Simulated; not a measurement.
# G0W0 on several functionals: WO3 (P4/ncc)

Aim: G0W0 for WO3 (P4/ncc) on several starting functionals, at one mesh, band count and screening cutoff.

Calculated with an electronic-structure code; G0W0 on several functionals, plane waves, PAW.

Report form: the programs' logs are mostly left out.

In doubt: masses and optical values from hybrid runs of this build are listed as unsure (step 4), which bears on the screening that GW takes from such a start.

## 1. The starting structure

Symmetry: P4/ncc, No. 130, tetragonal system. Conventional cell: a = 5.288 Å, b = 5.288 Å, c = 7.863 Å, α = 90.00°, β = 90.00°, γ = 90.00°. W has 6 O at 1.76 to 2.18 Å nearest. Nearest to O lie 2 W at 1.90 Å. Nearest to O lie 2 W at 1.76 to 2.18 Å. Farther neighbours and most contacts between anions are not listed.

As a file:

```cif
data_structure
_symmetry_space_group_name_H-M 'P4/ncc:1'
_symmetry_Int_Tables_number 130
_cell_length_a 5.2885
_cell_length_b 5.2885
_cell_length_c 7.8626
_cell_angle_alpha 90.000
_cell_angle_beta 90.000
_cell_angle_gamma 90.000
_cell_volume 219.90
loop_
_atom_site_label
_atom_site_type_symbol
_atom_site_symmetry_multiplicity
_atom_site_Wyckoff_symbol
_atom_site_fract_x
_atom_site_fract_y
_atom_site_fract_z
_atom_site_occupancy
W1 W 4 c 0.50000 0.00000 0.28201 1
O1 O 8 f 0.22114 0.77886 0.25000 1
O2 O 4 c 0.50000 0.00000 0.00529 1
```

Geometry: measured cell, ions relaxed with PBEsol. The runs that relaxed it are not among those shown. Spin-orbit coupling is left out unless a step names it. The default PAW set here is soft_2. Its files were made with PBE.

## 2. G0W0 on LDA

Now the one-shot GW correction: screening in the RPA, then the self-energy of the levels asked for.

This step: G0W0 on LDA, plane waves, PAW.

File input.yaml:

```yaml
crystal:
  lattice:
    - [5.2885, 0.0, 0.0]
    - [0.0, 5.2885, 0.0]
    - [0.0, 0.0, 7.8626]
  atoms:
    - { symbol: W, position: [0.5, 0.0, 0.282010895] }
    - { symbol: W, position: [0.0, 0.5, 0.217989105] }
    - { symbol: W, position: [0.0, 0.5, 0.717989105] }
    - { symbol: W, position: [0.5, 0.0, 0.782010895] }
    - { symbol: O, position: [0.2211397811, 0.7788602189, 0.25] }
    - { symbol: O, position: [0.7211397811, 0.7211397811, 0.25] }
    - { symbol: O, position: [0.7788602189, 0.2211397811, 0.25] }
    - { symbol: O, position: [0.2788602189, 0.2788602189, 0.25] }
    - { symbol: O, position: [0.2788602189, 0.7211397811, 0.75] }
    - { symbol: O, position: [0.7788602189, 0.7788602189, 0.75] }
    - { symbol: O, position: [0.7211397811, 0.2788602189, 0.75] }
    - { symbol: O, position: [0.2211397811, 0.2211397811, 0.75] }
    - { symbol: O, position: [0.5, 0.0, 0.0052932372] }
    - { symbol: O, position: [0.0, 0.5, 0.4947067628] }
    - { symbol: O, position: [0.0, 0.5, 0.9947067628] }
    - { symbol: O, position: [0.5, 0.0, 0.5052932372] }
kpoints:
  mp_grid: { grid: [4, 4, 2] }
hamiltonian:
  xc: lda
scf:
  occupations: { method: fixed }
gw:
  n_empty_bands: 1010
  ecut_chi: 160.0
  qp_bands: [v4, c4]
  qp_kpoints: band_edges
  screening: { model: contour_deformation }
```

Launch:

```bash
dft run input.yaml --threads 3 --pin off --max-ram 92160MiB --backend cuda --events-out ev --progress --plain --runs-dir out --devices 1 --max-vram 13GiB  # rebuilt from the run's record
```

It took 1.7 min on 1 × NVIDIA H100 80GB HBM3 (shared by 6 runs) with 3 threads of AMD EPYC 7R13 (Zen 3), shared host; peak memory 4.3 GiB.

This step gave:

```yaml
bands_summed: 1074
rpa_eps_infinity_on_this_mesh_eigenvalues: 5.040, 9.431, 9.431
plane_waves_in_the_screening_matrix: 1025
q_points_in_the_mesh: 32
g0w0_gap_on_the_mesh: 1.753 eV
k_of_the_valence_top: 0, 0, -0.5
k_of_the_conduction_bottom: 0, 0, 0
starting_gap_on_the_mesh: 0.7898 eV
z_at_the_valence_top: 0.6911
z_at_the_conduction_bottom: 0.7699
least_direct_g0w0_gap_on_the_computed_points: 1.753 eV
```

The gap on the mesh goes from 0.79 eV to 1.75 eV, a correction of +0.96 eV. Between the two edge states, bare exchange in place of the xc potential would open the gap by 9.77 eV, and correlation takes back 8.81 eV.

## 3. G0W0 on PBEsol

The same correction from a different start measures what one shot leaves open.

This step: G0W0 on PBEsol, plane waves, PAW.

Edit input.yaml of step 2 so:

```diff
@@ -25,3 +25,3 @@
 hamiltonian:
-  xc: lda
+  xc: pbesol
 scf:
```

Run time: 1.9 min. Hardware: 1 × NVIDIA H100 80GB HBM3 (shared by 6 runs) with 3 threads; peak memory 4.3 GiB.

This step gave:

```yaml
bands_summed: 1074
rpa_eps_infinity_on_this_mesh_eigenvalues: 4.972, 9.122, 9.122
plane_waves_in_the_screening_matrix: 1025
q_points_in_the_mesh: 32
g0w0_gap_on_the_mesh: 1.750 eV
k_of_the_valence_top: 0, 0, -0.5
k_of_the_conduction_bottom: 0, 0, 0
starting_gap_on_the_mesh: 0.8331 eV
z_at_the_valence_top: 0.6926
z_at_the_conduction_bottom: 0.7711
least_direct_g0w0_gap_on_the_computed_points: 1.751 eV
```

Against the run with 4×4×2 mesh, 1010 empty bands, screening to 160 eV on LDA, the gap moves by −0.003 eV, while the start moved by +0.04 eV.

## 4. G0W0 on HSE06

This step: G0W0 on HSE06, plane waves, PAW.

Edit input.yaml of step 3 so:

```diff
@@ -25,3 +25,3 @@
 hamiltonian:
-  xc: pbesol
+  xc: hse06
 scf:
```

Elapsed: 4.7 min, on 1 × NVIDIA H100 80GB HBM3 (shared by 6 runs) with 3 threads; peak memory 4.7 GiB; 6.5 min of CPU time.

This step gave:

| Property | Result |
| --- | --- |
| bands summed | 1074 |
| RPA ε∞ on this mesh (eigenvalues) | 3.901, 5.447, 5.447 |
| plane waves in the screening matrix | 1025 |
| G0W0 gap on the mesh | 2.034 eV |
| k of the valence top | 0, 0, -0.5 |
| k of the conduction bottom | 0, 0, 0 |
| starting gap on the mesh | 2.019 eV |
| least direct G0W0 gap on the computed points | 2.034 eV |

Against the run with 4×4×2 mesh, 1010 empty bands, screening to 160 eV on PBEsol, the gap moves by +0.28 eV, while the start moved by +1.19 eV.

## 5. Side by side

All on the 4×4×2 mesh with 1010 empty bands and screening to 160 eV. Times are wall times on 1 × NVIDIA H100 80GB HBM3 (shared by 6 runs) with 3 threads of AMD EPYC 7R13 (Zen 3), shared host. The host was busy with other work, so they are no guide to cost.

```csv
start,starting gap (eV),shift (eV),G0W0 gap (eV),RPA ε∞ (harmonic mean),"Z (valence, conduction)",time
LDA,0.79,+0.96,1.75,7.31,"0.69, 0.77",1.7 min
PBEsol,0.83,+0.92,1.75,7.14,"0.69, 0.77",1.9 min
HSE06,2.02,+0.01,2.03,4.81,"0.74, 0.81",4.7 min
```

How the two edges are built up, in eV (the quasiparticle level is the starting level plus Σx plus Σc less Vxc):

```csv
run,edge,start,Σx,Σc,Vxc,Z,QP
LDA,valence top,5.67,-26.15,4.56,-21.39,0.69,5.48
LDA,conduction bottom,6.46,-15.59,-4.24,-20.61,0.77,7.23
PBEsol,valence top,5.93,-26.17,4.64,-21.17,0.69,5.58
PBEsol,conduction bottom,6.77,-15.59,-4.18,-20.33,0.77,7.33
HSE06,valence top,4.99,-26.31,4.23,-22.39,0.74,5.28
HSE06,conduction bottom,7.00,-15.11,-4.16,-19.58,0.81,7.32
```

For a hybrid start, Vxc holds its share of exact exchange.

## 6. Results

| Property | Result |
| --- | --- |
| G0W0@LDA | 1.75 eV (start 0.79 eV) |
| G0W0@PBEsol | 1.75 eV (start 0.83 eV) |
| G0W0@HSE06 | 2.03 eV (start 2.02 eV) |
| known limits | not at the basis limit; no spin-orbit coupling; coarse k mesh |

In words: The starting gaps span 1.23 eV and the G0W0 gaps 0.28 eV. Between LDA and HSE06, 0.28 eV of the 1.23 eV survives, 23 %. HSE06 screens less than LDA (ε∞ 4.81 against 7.31). Of the 0.28 eV by which its G0W0 gap is higher, the correlation part gives +0.43 eV, and exchange with the one-particle terms, which follow the orbitals, −0.14 eV. The smallest correction, +0.01 eV, is on HSE06, the start nearest to reproducing itself. Bands and cutoff are finite, so the gap is not at the basis limit. The miss can reach some tenths of an eV and take either sign; the mesh is an error of its own. The 4×4×2 mesh is coarse for this cell (its supercell is 16 Å along the shortest edge). The RPA ε∞ on it, from the LDA start, is 5.04 and 9.43; such meshes misread the long-range screening, most where the gap is narrow. The many-body steps are scalar-relativistic: spin-orbit coupling is not in them.

[Paths, hosts, dates, memory and timing lines, banners, echoed tables and standing remarks are left out of the program output.]

[Logs are printed without paths, hosts, clocks, repeated set-up lines and the standing remarks that a program may print on its own settings, such as how far it seeks lower states.]

[Runs of the session that timed out or met a known fault of the program may be left out.]

[Cells called generated may have been cut or substituted from an entry of the Crystallography Open Database or the Materials Project.]

[Hosts, paths, dates, database ids (printed as entryN), source tags and the programs' standing remarks are cut or masked in the printed files.]
